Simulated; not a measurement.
## Se_O (−1) in a 72-atom cell of ZnO (P6_3mc)

One charge state (−1) of a substitutional impurity in ZnO (P6_3mc), run in a cell of 72 host atoms with 1 O taken out and 1 Se put in.

Method: plane-wave PAW DFT, r2SCAN; relaxation and single points of a defect supercell at fixed charge in a uniform background.

**1. Starting point**

The cell holds 72 atoms: 36 Zn, 35 O and 1 Se. Cell: a = 9.705 Å, b = 9.705 Å, c = 10.424 Å, α = 90.0°, β = 90.0°, γ = 120.0°. It derives from ZnO (space group P6_3mc). Nearest the centre at fractional (0.556, 0.444, 0.440): Se35 at 0.00 Å, Zn30 at 1.97 Å, Zn62 at 1.97 Å, Zn38 at 1.97 Å, Zn33 at 1.98 Å, O32 at 3.21 Å, O28 at 3.21 Å, O64 at 3.21 Å. The cell carries charge −1.

The host's dielectric constants go in as inputs: (5.30, 5.30, 5.34) for the electrons alone, (10.07, 10.07, 10.93) with the ions, from a response run on this crystal (DFPT, PBEsol) at that run's own cell.

The cell's shortest repeat is 9.7 Å.

The total moment is held at 1 μB.

**2. Relaxation, r2SCAN**

Each atom starts 0.05 Å or so off its site in a random direction: a symmetric start keeps its symmetry, and would miss off-centre moves and Jahn–Teller distortions. Forces are taken at one point at (¼, ¼, ¼). The cell holds 1 electron more than the neutral one, with a uniform background that keeps it neutral on the whole. The electron count is odd, so at least one spin is unpaired; this run locks the moment at 1 μB.

qm1_M1.relax/input.yaml reads:

```yaml
crystal:
  lattice:
    - [9.70468648, 0.0, 0.0]
    - [-4.85234324, 8.40450503, 0.0]
    - [0.0, 0.0, 10.424417]
  atoms:
    - { symbol: Zn, position: [0.22222222, 0.11111111, 0.25020876] }
    - { symbol: Zn, position: [0.11111111, 0.22222222, 0.00020876] }
    - { symbol: O, position: [0.22222222, 0.11111111, 0.43994624] }
    - { symbol: O, position: [0.11111111, 0.22222222, 0.18994624] }
    - { symbol: Zn, position: [0.22222222, 0.11111111, 0.75020876] }
    - { symbol: Zn, position: [0.11111111, 0.22222222, 0.50020876] }
    - { symbol: O, position: [0.22222222, 0.11111111, 0.93994624] }
    - { symbol: O, position: [0.11111111, 0.22222222, 0.68994624] }
    - { symbol: Zn, position: [0.22222222, 0.44444444, 0.25020876] }
    - { symbol: Zn, position: [0.11111111, 0.55555556, 0.00020876] }
    - { symbol: O, position: [0.22222222, 0.44444444, 0.43994624] }
    - { symbol: O, position: [0.11111111, 0.55555556, 0.18994624] }
    - { symbol: Zn, position: [0.22222222, 0.44444444, 0.75020876] }
    - { symbol: Zn, position: [0.11111111, 0.55555556, 0.50020876] }
    - { symbol: O, position: [0.22222222, 0.44444444, 0.93994624] }
    - { symbol: O, position: [0.11111111, 0.55555556, 0.68994624] }
    - { symbol: Zn, position: [0.22222222, 0.77777778, 0.25020876] }
    - { symbol: Zn, position: [0.11111111, 0.88888889, 0.00020876] }
    - { symbol: O, position: [0.22222222, 0.77777778, 0.43994624] }
    - { symbol: O, position: [0.11111111, 0.88888889, 0.18994624] }
    - { symbol: Zn, position: [0.22222222, 0.77777778, 0.75020876] }
    - { symbol: Zn, position: [0.11111111, 0.88888889, 0.50020876] }
    - { symbol: O, position: [0.22222222, 0.77777778, 0.93994624] }
    - { symbol: O, position: [0.11111111, 0.88888889, 0.68994624] }
    - { symbol: Zn, position: [0.55555556, 0.11111111, 0.25020876] }
    - { symbol: Zn, position: [0.44444444, 0.22222222, 0.00020876] }
    - { symbol: O, position: [0.55555556, 0.11111111, 0.43994624] }
    - { symbol: O, position: [0.44444444, 0.22222222, 0.18994624] }
    - { symbol: Zn, position: [0.55555556, 0.11111111, 0.75020876] }
    - { symbol: Zn, position: [0.44444444, 0.22222222, 0.50020876] }
    - { symbol: O, position: [0.55555556, 0.11111111, 0.93994624] }
    - { symbol: O, position: [0.44444444, 0.22222222, 0.68994624] }
    - { symbol: Zn, position: [0.55555556, 0.44444444, 0.25020876] }
    - { symbol: Zn, position: [0.44444444, 0.55555556, 0.00020876] }
    - { symbol: Se, position: [0.55555556, 0.44444444, 0.43994624] }
    - { symbol: O, position: [0.44444444, 0.55555556, 0.18994624] }
    - { symbol: Zn, position: [0.55555556, 0.44444444, 0.75020876] }
    - { symbol: Zn, position: [0.44444444, 0.55555556, 0.50020876] }
    - { symbol: O, position: [0.55555556, 0.44444444, 0.93994624] }
    - { symbol: O, position: [0.44444444, 0.55555556, 0.68994624] }
    - { symbol: Zn, position: [0.55555556, 0.77777778, 0.25020876] }
    - { symbol: Zn, position: [0.44444444, 0.88888889, 0.00020876] }
    - { symbol: O, position: [0.55555556, 0.77777778, 0.43994624] }
    - { symbol: O, position: [0.44444444, 0.88888889, 0.18994624] }
    - { symbol: Zn, position: [0.55555556, 0.77777778, 0.75020876] }
    - { symbol: Zn, position: [0.44444444, 0.88888889, 0.50020876] }
    - { symbol: O, position: [0.55555556, 0.77777778, 0.93994624] }
    - { symbol: O, position: [0.44444444, 0.88888889, 0.68994624] }
    - { symbol: Zn, position: [0.88888889, 0.11111111, 0.25020876] }
    - { symbol: Zn, position: [0.77777778, 0.22222222, 0.00020876] }
    - { symbol: O, position: [0.88888889, 0.11111111, 0.43994624] }
    - { symbol: O, position: [0.77777778, 0.22222222, 0.18994624] }
    - { symbol: Zn, position: [0.88888889, 0.11111111, 0.75020876] }
    - { symbol: Zn, position: [0.77777778, 0.22222222, 0.50020876] }
    - { symbol: O, position: [0.88888889, 0.11111111, 0.93994624] }
    - { symbol: O, position: [0.77777778, 0.22222222, 0.68994624] }
    - { symbol: Zn, position: [0.88888889, 0.44444444, 0.25020876] }
    - { symbol: Zn, position: [0.77777778, 0.55555556, 0.00020876] }
    - { symbol: O, position: [0.88888889, 0.44444444, 0.43994624] }
    - { symbol: O, position: [0.77777778, 0.55555556, 0.18994624] }
    - { symbol: Zn, position: [0.88888889, 0.44444444, 0.75020876] }
    - { symbol: Zn, position: [0.77777778, 0.55555556, 0.50020876] }
    - { symbol: O, position: [0.88888889, 0.44444444, 0.93994624] }
    - { symbol: O, position: [0.77777778, 0.55555556, 0.68994624] }
    - { symbol: Zn, position: [0.88888889, 0.77777778, 0.25020876] }
    - { symbol: Zn, position: [0.77777778, 0.88888889, 0.00020876] }
    - { symbol: O, position: [0.88888889, 0.77777778, 0.43994624] }
    - { symbol: O, position: [0.77777778, 0.88888889, 0.18994624] }
    - { symbol: Zn, position: [0.88888889, 0.77777778, 0.75020876] }
    - { symbol: Zn, position: [0.77777778, 0.88888889, 0.50020876] }
    - { symbol: O, position: [0.88888889, 0.77777778, 0.93994624] }
    - { symbol: O, position: [0.77777778, 0.88888889, 0.68994624] }
  host:
    repeats: [3, 3, 2]
    atoms:
      - { symbol: Zn, position: [0.66666667, 0.33333333, 0.50041752] }
      - { symbol: Zn, position: [0.33333333, 0.66666667, 0.00041752] }
      - { symbol: O, position: [0.66666667, 0.33333333, 0.87989248] }
      - { symbol: O, position: [0.33333333, 0.66666667, 0.37989248] }
total_charge: -1
basis:
  ecutwfc: 500
  xc_grid: 2
hamiltonian:
  xc: r2scan
  pseudopotentials: { kind: paw, paw: { folder: soft_1 } }
kpoints:
  mp_grid: { grid: [1, 1, 1], shift: [0.25, 0.25, 0.25] }
magnetization:
  spin_polarized: true
  initial_magnetization: 1
  spin_locking: { lock_magnetization: hard }
scf:
  occupations: { method: fixed }
  max_iter: 60
output:
  forces: true
  charged_corrections:
    epsilon: [5.3, 5.3, 5.34]
    static_epsilon: [10.07, 10.07, 10.93]
    defect_position: [0.555556, 0.444444, 0.439946]
relax:
  f_tol: 0.02
  max_steps: 80
  random_displacement: { amplitude: 0.05, seed: 354 }
checkpoint:
  write: "../qm1_M1.relax.run"
  compress: false
  write_wavefunctions: true
  write_every: 100000
```

On the command line:

```bash
> dft run input.yaml --threads 4 --pin off --max-ram 15073MiB --backend cpu --events-out ev --progress --plain --runs-dir out
```

Numbers of over 12 decimals in the logs are rounded to 6 here.

What it wrote:

```text
[... repeated set-up lines and file paths are left out, and long positions are rounded to six places ...]
Warning: This run holds its total moment fixed (magnetization.spin_locking.lock_magnetization: hard) and mixes its density by anderson or broyden (scf.mixing.algorithm, typed or taken by auto). [...]
Engine: dft, aarch64-unknown-linux-gnu
Pseudopotentials: kind: paw
Pseudopotential: Zn, paw, valence charge 12, recommended cutoff 500 eV (meta_gga), soft_1/Zn.paw
Pseudopotential: O, paw, valence charge 6, recommended cutoff 500 eV (meta_gga), soft_1/O.paw
Pseudopotential: Se, paw, valence charge 16, recommended cutoff 500 eV (meta_gga), soft_1/Se.paw
Functional definition: r2SCAN
  parameter k0 = 0.174
  parameter k1 = 0.065
  parameter a1 = 4.9479
  exchange = r2scan_x(k0 = k0, k1 = k1, a1 = a1)
  correlation = r2scan_c
Crystal: 72 atoms, lattice volume = 850.248 Å³
Basis set: ecut = 500 eV, 21561 PW (Γ), exchange–correlation on 144×144×160 points (8 copies of the dense FFT grid, shifted against one another)
Bands: 402, of which v1, the nominal top of the filled ones, is band 330 counted from 1 (329 counted from 0)
Symmetry: 1 space group operations
k-points: 1
Non-local potential: Zn, projectors of the file, l = 0: 2, l = 1: 2, l = 2: 3, l = 3: 1
Non-local potential: O, projectors of the file, l = 0: 2, l = 1: 2, l = 2: 1
Non-local potential: Se, projectors of the file, l = 0: 2, l = 1: 2, l = 2: 3, l = 3: 1
PAW form: soft (Blöchl's): semilocal exchange-correlation on the pseudo side does not see the compensation charge
PAW frozen core: Zn, regenerated for the run's functional (the file was generated under x = pbe(κ = 0.804, μ = 0.219515), c = pbe(β = 0.066725))
PAW frozen core: O, regenerated for the run's functional (the file was generated under x = pbe(κ = 0.804, μ = 0.219515), c = pbe(β = 0.066725))
PAW frozen core: Se, regenerated for the run's functional (the file was generated under x = pbe(κ = 0.804, μ = 0.219515), c = pbe(β = 0.066725))
PAW one-centre angular grid: Zn, 590 points (default); XC on 160 Gauss nodes
PAW one-centre angular grid: O, 302 points (default); XC on 160 Gauss nodes
PAW one-centre angular grid: Se, 590 points (default); XC on 160 Gauss nodes
Initial density: superposition of atomic densities (chi_scale 0.1, normalization cell, long waves kept (reshape's long-wave potential 0.33 eV rms))
Starting moments: Σ|m| = 1 μB on 72 of 72 sites
Initial wavefunctions: pseudopotential atomic-orbital guess
Functional: x = r2scan, c = r2scan; τ floored in thin density (d = 2e-4 eV/Å³)
SCF iter   1: F=—  HF=-145126.525294 eV  |F-HF|=—  |Δ(HF+E_count)|=         —  Δρ=5.90e-2 (↑5.66e-2 ↓5.90e-2)  dr2=6.08e1  dr2_τ=3.87e-1  dr2_m=1.44e-2  M=1.000 μB ∫|m|=1.001 μB  β_m=1.20  ethr=3.10e-3  ⟨swp⟩=5.0  Hψ=2936  notcnv=0  defer=138
preconditioner: auto → Resta (q_TF=auto, 2.615 Å⁻¹)  ε∞=5.8  [insulator: Δε(μ)=0.873 eV  Ē_g=14.826 eV  n_scr=242 (ndim 8)  ℏωp=32.4 eV  f_vac=0.000  ε∞_Penn≈5.8]
spin=Collinear: Resta preconditioning applied to the charge; magnetization (m = ρ↑ − ρ↓) channel mixes plain (no charge-response kernel on spin).
SCF iter   2: F=—  HF=-145114.328747 eV  |F-HF|=—  |Δ(HF+E_count)|=    1.22e1  Δρ=3.08e-2 (↑3.08e-2 ↓3.06e-2)  dr2=2.00e1  dr2_τ=8.36e-2  dr2_m=2.20e-4  M=1.000 μB ∫|m|=1.024 μB  β_m=1.20  ethr=3.10e-3  ⟨swp⟩=2.0  Hψ=1464  notcnv=0  defer=138  κ⁻¹=1.0e0(r=1)
SCF iter   3: F=—  HF=-145112.309209 eV  |F-HF|=—  |Δ(HF+E_count)|=    2.02e0  Δρ=8.82e-3 (↑8.70e-3 ↓8.82e-3)  dr2=2.85e0  dr2_τ=1.38e-2  dr2_m=1.04e-3  M=1.000 μB ∫|m|=1.060 μB  β_m=1.20  ethr=3.04e-3  ⟨swp⟩=2.0  Hψ=1239  notcnv=0  defer=138  κ⁻¹=1.8e-2(r=2)
SCF iter   4: F=—  HF=-145111.851050 eV  |F-HF|=—  |Δ(HF+E_count)|=   4.58e-1  Δρ=4.14e-3 (↑3.71e-3 ↓4.14e-3)  dr2=4.10e-1  dr2_τ=4.73e-3  dr2_m=2.49e-3  M=1.000 μB ∫|m|=1.050 μB  β_m=1.20  ethr=4.32e-4  ⟨swp⟩=3.0  Hψ=1361  notcnv=0  defer=141  κ⁻¹=7.9e-3(r=3)
SCF iter   5: F=—  HF=-145112.096915 eV  |F-HF|=—  |Δ(HF+E_count)|=   2.46e-1  Δρ=3.61e-3 (↑3.61e-3 ↓3.40e-3)  dr2=1.85e-1  dr2_τ=1.23e-3  dr2_m=1.83e-4  M=1.000 μB ∫|m|=1.053 μB  β_m=1.20  ethr=6.22e-5  ⟨swp⟩=2.5  Hψ=1358  notcnv=0  defer=141  κ⁻¹=8.5e-4(r=4)
SCF iter   6: F=—  HF=-145112.161299 eV  |F-HF|=—  |Δ(HF+E_count)|=   6.44e-2  Δρ=1.01e-3 (↑6.21e-4 ↓1.01e-3)  dr2=1.78e-2  dr2_τ=1.60e-4  dr2_m=7.11e-4  M=1.000 μB ∫|m|=1.053 μB  β_m=1.20  ethr=2.80e-5  ⟨swp⟩=3.0  Hψ=1336  notcnv=0  defer=141  κ⁻¹=3.4e-4(r=5)
SCF iter   7: F=—  HF=-145112.145980 eV  |F-HF|=—  |Δ(HF+E_count)|=   1.53e-2  Δρ=4.68e-4 (↑4.60e-4 ↓4.68e-4)  dr2=3.56e-3  dr2_τ=3.40e-5  dr2_m=8.50e-6  M=1.000 μB ∫|m|=1.051 μB  β_m=1.20  ethr=2.70e-6  ⟨swp⟩=2.0  Hψ=1253  notcnv=0  defer=141  κ⁻¹=4.1e-5(r=6)
SCF iter   8: F=—  HF=-145112.153131 eV  |F-HF|=—  |Δ(HF+E_count)|=   7.15e-3  Δρ=3.35e-4 (↑3.35e-4 ↓3.18e-4)  dr2=1.14e-3  dr2_τ=1.02e-5  dr2_m=1.42e-6  M=1.000 μB ∫|m|=1.050 μB  β_m=1.20  ethr=5.40e-7  ⟨swp⟩=2.0  Hψ=1400  notcnv=0  defer=141  κ⁻¹=1.2e-5(r=7)
SCF iter   9: F=—  HF=-145112.160970 eV  |F-HF|=—  |Δ(HF+E_count)|=   7.84e-3  Δρ=2.69e-4 (↑2.69e-4 ↓2.62e-4)  dr2=1.25e-3  dr2_τ=3.26e-6  dr2_m=1.90e-7  M=1.000 μB ∫|m|=1.050 μB  β_m=1.20  ethr=1.74e-7  ⟨swp⟩=2.0  Hψ=1333  notcnv=0  defer=141  κ⁻¹=1.0e-6(r=8)
SCF iter  10: F=—  HF=-145112.160240 eV  |F-HF|=—  |Δ(HF+E_count)|=   7.30e-4  Δρ=1.29e-4 (↑1.29e-4 ↓1.25e-4)  dr2=3.71e-4  dr2_τ=1.09e-6  dr2_m=5.38e-8  M=1.000 μB ∫|m|=1.050 μB  β_m=1.20  ethr=1.74e-7  ⟨swp⟩=2.0  Hψ=752  notcnv=0  defer=141  κ⁻¹=3.2e-7(r=8)
SCF iter  11: F=—  HF=-145112.159871 eV  |F-HF|=—  |Δ(HF+E_count)|=   3.69e-4  Δρ=2.77e-5 (↑2.77e-5 ↓2.57e-5)  dr2=1.74e-5  dr2_τ=2.52e-7  dr2_m=2.16e-7  M=1.000 μB ∫|m|=1.050 μB  β_m=1.20  ethr=5.62e-8  ⟨swp⟩=2.0  Hψ=1329  notcnv=0  defer=141  κ⁻¹=1.2e-6(r=8)
SCF iter  12: F=-145112.159869 eV  HF=-145112.159866 eV  |F-HF|=3.04e-6  |Δ(HF+E_count)|=   4.68e-6  Δρ=1.71e-5 (↑1.71e-5 ↓1.61e-5)  dr2=3.56e-6  dr2_τ=3.08e-8  dr2_m=5.29e-8  M=1.000 μB ∫|m|=1.050 μB  ethr=1.52e-9  ⟨swp⟩=4.0  Hψ=2709  notcnv=0
SCF 1 converged in 12 iterations: F = -145112.159869 eV  dr2 = 3.56e-6
  greatest PAW one-centre occupation: 1.000 electrons in one spin orbital (limit 2), on the Se atom at site 34 (counted from 0), in its partial waves of l = 2
relax step   1: F+E_penalty+E_count = -145112.15986893 eV  Δ(F+E_penalty+E_count) = +0.000e0 eV  max|allowed force component| = 9.379e0 eV/Å  Δτ_max = 0.0000 Å  (12 SCF iters, dr2 threshold 1.00e-5 eV, accepted)
[... the SCF cycles and remarks between the steps are left out from here to the last step ...]
[...]
SCF iter   2: F=—  HF=-145117.440690 eV  |F-HF|=—  |Δ(HF+E_count)|=   6.04e-4  Δρ=1.19e-4 (↑1.19e-4 ↓1.18e-4)  dr2=1.77e-4  dr2_τ=1.03e-6  dr2_m=2.73e-8  M=1.000 μB ∫|m|=1.049 μB  β_m=1.20  ethr=6.77e-8  ⟨swp⟩=3.0  Hψ=1527  notcnv=0  defer=141  κ⁻¹=1.0e0(r=1)
SCF iter   3: F=—  HF=-145117.440687 eV  |F-HF|=—  |Δ(HF+E_count)|=   2.86e-6  Δρ=6.84e-5 (↑6.74e-5 ↓6.84e-5)  dr2=5.90e-5  dr2_τ=3.93e-7  dr2_m=1.86e-8  M=1.000 μB ∫|m|=1.049 μB  β_m=1.20  ethr=2.69e-8  ⟨swp⟩=2.0  Hψ=1329  notcnv=0  defer=134  κ⁻¹=4.7e-2(r=2)
SCF iter   4: F=—  HF=-145117.441365 eV  |F-HF|=—  |Δ(HF+E_count)|=   6.78e-4  Δρ=1.38e-5 (↑1.38e-5 ↓1.26e-5)  dr2=3.64e-6  dr2_τ=1.96e-8  dr2_m=1.08e-8  M=1.000 μB ∫|m|=1.049 μB  β_m=1.20  ethr=8.96e-9  ⟨swp⟩=2.0  Hψ=1329  notcnv=0  defer=134  κ⁻¹=1.2e-3(r=3)
SCF iter   5: F=—  HF=-145117.441367 eV  |F-HF|=—  |Δ(HF+E_count)|=   1.60e-6  Δρ=8.97e-6 (↑8.25e-6 ↓8.97e-6)  dr2=1.72e-6  dr2_τ=7.46e-9  dr2_m=5.36e-9  M=1.000 μB ∫|m|=1.049 μB  β_m=1.20  ethr=5.52e-10  ⟨swp⟩=2.0  Hψ=1321  notcnv=0  defer=134  κ⁻¹=5.1e-4(r=4)
SCF iter   6: F=—  HF=-145117.441368 eV  |F-HF|=—  |Δ(HF+E_count)|=   6.21e-7  Δρ=2.60e-6 (↑2.60e-6 ↓2.36e-6)  dr2=1.95e-7  dr2_τ=1.42e-9  dr2_m=3.94e-9  M=1.000 μB ∫|m|=1.049 μB  β_m=1.20  ethr=2.60e-10  ⟨swp⟩=2.0  Hψ=1324  notcnv=0  defer=134  κ⁻¹=1.2e-4(r=5)
SCF iter   7: F=-145117.441368 eV  HF=-145117.441368 eV  |F-HF|=3.74e-8  |Δ(HF+E_count)|=   1.15e-8  Δρ=1.37e-6 (↑1.37e-6 ↓1.28e-6)  dr2=5.13e-8  dr2_τ=2.29e-10  dr2_m=4.14e-10  M=1.000 μB ∫|m|=1.049 μB  ethr=1.52e-11  ⟨swp⟩=4.0  Hψ=2136  notcnv=0
SCF 6 converged in 7 iterations: F = -145117.441368 eV  dr2 = 5.13e-8
relax step   6: F+E_penalty+E_count = -145117.44136769 eV  Δ(F+E_penalty+E_count) = -1.658e-4 eV  max|allowed force component| = 5.285e-3 eV/Å  Δτ_max = 0.0063 Å  (7 SCF iters, accepted)
NSCF: frozen V_eff on 1 k-points
the band table was solved once a step of the walk had ended and its energy, with any forces and stress, was formed, with the checks that follow a solve (3160 applications of the Hamiltonian). They found nothing against the state; [...]
iter 1 solved again at ethr=7.78e-12 eV; its pass at ethr=3.10e-3 eV (dr2=5.13e-8 eV) is discarded
SCF iter   1: F=—  HF=-145117.441368 eV  |F-HF|=—  |Δ(HF+E_count)|=         —  Δρ=1.37e-6 (↑1.37e-6 ↓1.27e-6)  dr2=5.12e-8  dr2_τ=2.28e-10  dr2_m=4.14e-10  M=1.000 μB ∫|m|=1.049 μB  β_m=1.20  ethr=7.78e-12  ⟨swp⟩=1.0  Hψ=2236  notcnv=0
SCF iter   2: F=-145117.441368 eV  HF=-145117.441368 eV  |F-HF|=2.04e-8  |Δ(HF+E_count)|=   2.34e-8  Δρ=1.05e-6 (↑1.04e-6 ↓1.05e-6)  dr2=3.30e-8  dr2_τ=1.28e-10  dr2_m=1.71e-11  M=1.000 μB ∫|m|=1.049 μB  ethr=7.78e-12  ⟨swp⟩=3.0  Hψ=2049  notcnv=0
SCF 7 converged in 2 iterations: F = -145117.441368 eV  dr2 = 3.30e-8
NSCF: frozen V_eff on 1 k-points
the band table was solved once a step of the walk had ended and its energy, with any forces and stress, was formed, with the checks that follow a solve (2262 applications of the Hamiltonian). They found nothing against the state; [...]
SCF converged after 2 iterations
Stability not checked: this state was not tested for a lower state beside it, because the mixer in use, unlike msr1, does not test its closes by its own steps (another_mixer; see scf.mixing.algorithm and scf.lower_state_search)
Magnetization: 1.0000 μB (330.0000 up, 329.0000 down)
Absolute magnetization: 1.0626 μB (∫|ρ↑−ρ↓|, with the PAW one-centre terms)
Spin contamination: 0.0002 ħ² per cell (⟨S²⟩ above its minimum at these occupations)
Per-site moments (μB) at R_I (Å): [(0.00200772, 0.810442), (0.00188831, 0.809756), (0.00814873, 0.799289), [... 69 left out ...]
Free energy (F): -145117.441368 eV
Harris-Foulkes:  -145117.441368 eV  (|F-HF|=2.04e-8)
Internal energy: -145117.441368 eV  (E = F + TS)
E sigma→0 (E₀):  -145117.441368 eV
Fermi energy:    9.808141 (↑ 9.808141, ↓ 7.209041) eV
--- Per-component energies (eV) ---
  E_band       = 620.881396
  E_kinetic    = 11319.914216
  E_local      = -81783.845366  (includes V_loc(G=0)·N_el)
  E_nonlocal   = 31407.291951
  E_hartree    = 31241.568152
  E_xc         = -5073.924577
  E_vxc        = -5507.795033  (∫ρ·V_xc dr)
  E_paw        = -76983.097348  (= ΣΔE_a)
  E_vpaw       = -17620.340369  (= ΣTr[D̂ρ^β])
  E_aug_tail   = 0.011293  (compensation charges beyond the density's cutoff)
  E_vtau       = 322.508579  (kinetic-family band-sum trace: ∫τ·v_τ [+ j·A + Jᵃ·Aᵃ] dr)
  E_ewald      = -55235.902781
  E_core_change = -9.456907  (= ΣΔE_core)
  E_smearing   = -0.000000  (= −TS)
  E_closure    = 0.000000  (closes the sum)
  E_deformation_potential = -14.391456  (in the stress; not in F)
  Σ components = -145117.441368   (vs F -145117.441368, Δ=0.00e0)
--- Forces (eV/Å), atoms counted from 1 ---
  atom   1  Zn    -0.00051715    -0.00194425    -0.00170470
  atom   2  Zn    -0.00009669     0.00016785    -0.00156149
  [... 25 atoms left out ...]
  atom  28  O     -0.00034721     0.00207708     0.00424164
  [... 1 atom left out ...]
  atom  30  Zn     0.00057138    -0.00210286     0.00321411
  [... 1 atom left out ...]
  atom  32  O     -0.00012788     0.00112499    -0.00204813
  atom  33  Zn     0.00055383    -0.00007148    -0.00216673
  [... 1 atom left out ...]
  atom  35  Se    -0.00160529     0.00287196    -0.00209654
  [... 2 atoms left out ...]
  atom  38  Zn    -0.00036044     0.00225357     0.00287417
  [... 1 atom left out ...]
  atom  40  O      0.00231374    -0.00053464    -0.00301224
  [... 19 atoms left out ...]
  atom  60  O     -0.00045409     0.00005661     0.00342747
  [... 1 atom left out ...]
  atom  62  Zn     0.00194861     0.00239738     0.00316304
  [... 1 atom left out ...]
  atom  64  O     -0.00281494    -0.00064552    -0.00303408
  [... 8 atoms left out ...]
  max |Σ_I F_I| component: 6.83e-3 eV/Å
--- Charged-cell corrections in eV (Makov–Payne, q = -1.000 e, ε = [10.070, 10.070, 10.930]) ---
  F (periodic)     = -145117.441368  (uncorrected; the corrections below are reported, never added to it)
  E_corr1          = +0.209311  (monopole, q²α_M/2ε̄L, of the cell on which ε is isotropic)
  F Makov-Payne    = -145117.232056  (F + E_corr1; no measured alignment; for a localised charge, not one spread in a band: unchecked)
  no potential alignment in this run, which stands beside a crystal: run the host's input off dft write-host-input, and read the two finished runs by dft place-levels (neither reads a slab, a wire or a sheet, whose cell leaves a vacuum)
--- Band table (eV) ---
  k-point 0 ↑: bands = ["-39.3309", "-39.3280", "-39.3248", "-39.3172", [... 394 left out ...] "17.7898", "17.9509", "17.9811", "18.0548"]
  k-point 0 ↓: bands = ["-39.3278", "-39.3249", "-39.3213", "-39.3143", [... 394 left out ...] "17.8212", "17.9832", "18.0136", "18.0851"]
--- Relaxed structure (6 steps of the walk, 6 accepted, 0 SCFs on fresh bases) ---
  F+E_penalty+E_count = -145117.44136769 eV   max|allowed force component| = 5.285e-3 eV/Å
  atoms:
    - { symbol: Zn, position: [0.224161, 0.111430, 0.249768] }
    - { symbol: Zn, position: [0.108900, 0.220984, 0.003687] }
    [... 25 atoms left out ...]
    - { symbol: O, position: [0.440177, 0.214348, 0.177880] }
    [... 1 atom left out ...]
    - { symbol: Zn, position: [0.426308, 0.186764, 0.513991] }
    [... 1 atom left out ...]
    - { symbol: O, position: [0.440611, 0.215296, 0.700696] }
    - { symbol: Zn, position: [0.555079, 0.443795, 0.210132] }
    [... 1 atom left out ...]
    - { symbol: Se, position: [0.555493, 0.444350, 0.435179] }
    [... 2 atoms left out ...]
    - { symbol: Zn, position: [0.426229, 0.572943, 0.513852] }
    [... 1 atom left out ...]
    - { symbol: O, position: [0.440522, 0.558495, 0.700537] }
    [... 19 atoms left out ...]
    - { symbol: O, position: [0.784579, 0.558768, 0.177732] }
    [... 1 atom left out ...]
    - { symbol: Zn, position: [0.812954, 0.573136, 0.514149] }
    [... 1 atom left out ...]
    - { symbol: O, position: [0.783888, 0.558522, 0.700713] }
    [... 8 atoms left out ...]
```

Elapsed: 9.2 min, on 4 threads of Arm Neoverse V1, shared host; peak memory 5.2 GiB; 36 min of CPU time.

(Part 1 of 2 ends here.)

[Logs are printed without paths, hosts, clocks, repeated set-up lines and the standing remarks that a program may print on its own settings, such as how far it seeks lower states.]

[Hosts, paths, dates, database ids (printed as entryN), source tags and the programs' standing remarks are cut or masked in the printed files.]

[A defect's name tells the site on which it was built; relaxed atoms can leave that site.]

[For some hosts the program warned that the k-mesh of the response run may be too coarse for force constants and the static dielectric constant; such warnings are not shown here.]
